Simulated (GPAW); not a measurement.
Records of electronic-structure calculations.

```
! title: Core-hole calculation of the P K edge in P on a Si site in SiOs
! method: X-ray absorption from dipole matrix elements to empty bands, plane-wave PAW PBE (and 2 further levels or steps)
! program: GPAW 26.7.0
! settings of one run: absorber element P, edge K, core hole XCH, cutoff 400 eV, 3×3×3 k-mesh, smearing width 0.1 eV, collinear spin, charge keyword -1 e, hole distance 6.569 Å, k mesh spectrum 4×4×4, empty bands 153, core width tabulated 0.53 eV, starting moments on P, summing to 0.5 μB
! cost: 7 runs, 21 min in all on 4 MPI ranks of Intel Xeon 6975P-C (Granite Rapids), shared host (the runs of this entry)
! notes: The mesh is coarse (0.27 Å⁻¹ between points), so small maxima may be mesh ripples.
! absorber and edge: P K, atom 10 of the ground-state input (counted from 1)
! surroundings: 8 Os at 2.54 Å and 6 Si at 2.95 Å (cube and octahedron, as in bcc; the defect atom itself)
! highest intensity below 16 eV: 0.6 eV above the zero, height 3.25
! photon energy of the zero (spin-polarised hole, raw): 2141.0 eV (uncertain by a few eV)
CELL_PARAMETERS angstrom
2.93779 0.00000 5.87558
-5.87558 2.93779 0.00000
0.00000 -5.87558 2.93779
ATOMIC_POSITIONS crystal
Os 0.00061 0.00036 0.99959
Os 0.44480 0.22181 0.11050
Os 0.33297 0.66708 0.33394
Os 0.22214 0.11119 0.55548
Os 0.88889 0.44444 0.22222
Os 0.11152 0.55616 0.77814
Os 0.77717 0.88853 0.44486
Os 0.66625 0.33273 0.66631
Os 0.55564 0.77770 0.88897
P 0.38889 0.94444 0.72222
Si 0.83598 0.16859 0.83381
Si 0.72211 0.61122 0.05545
Si 0.61304 0.05603 0.27514
Si 0.27730 0.39153 0.94637
Si 0.50048 0.49736 0.49807
Si 0.16474 0.83286 0.16931
Si 0.05566 0.27767 0.38900
Si 0.94180 0.72030 0.61063
```

[Logs are printed without paths, hosts, clocks, repeated set-up lines and the standing remarks that a program may print on its own settings, such as how far it seeks lower states.]

[Hosts, paths, dates, database ids (printed as entryN), source tags and the programs' standing remarks are cut or masked in the printed files.]

[Lists of maxima count a maximum above −3 eV only where it reaches 4 % of the highest in the window and stands out from its surroundings by 2 % of it (1.5 % where it reaches 55 %); shoulders and weaker maxima are passed over, and of the rest the first, up to two pre-edge ones and the few strongest are named.]
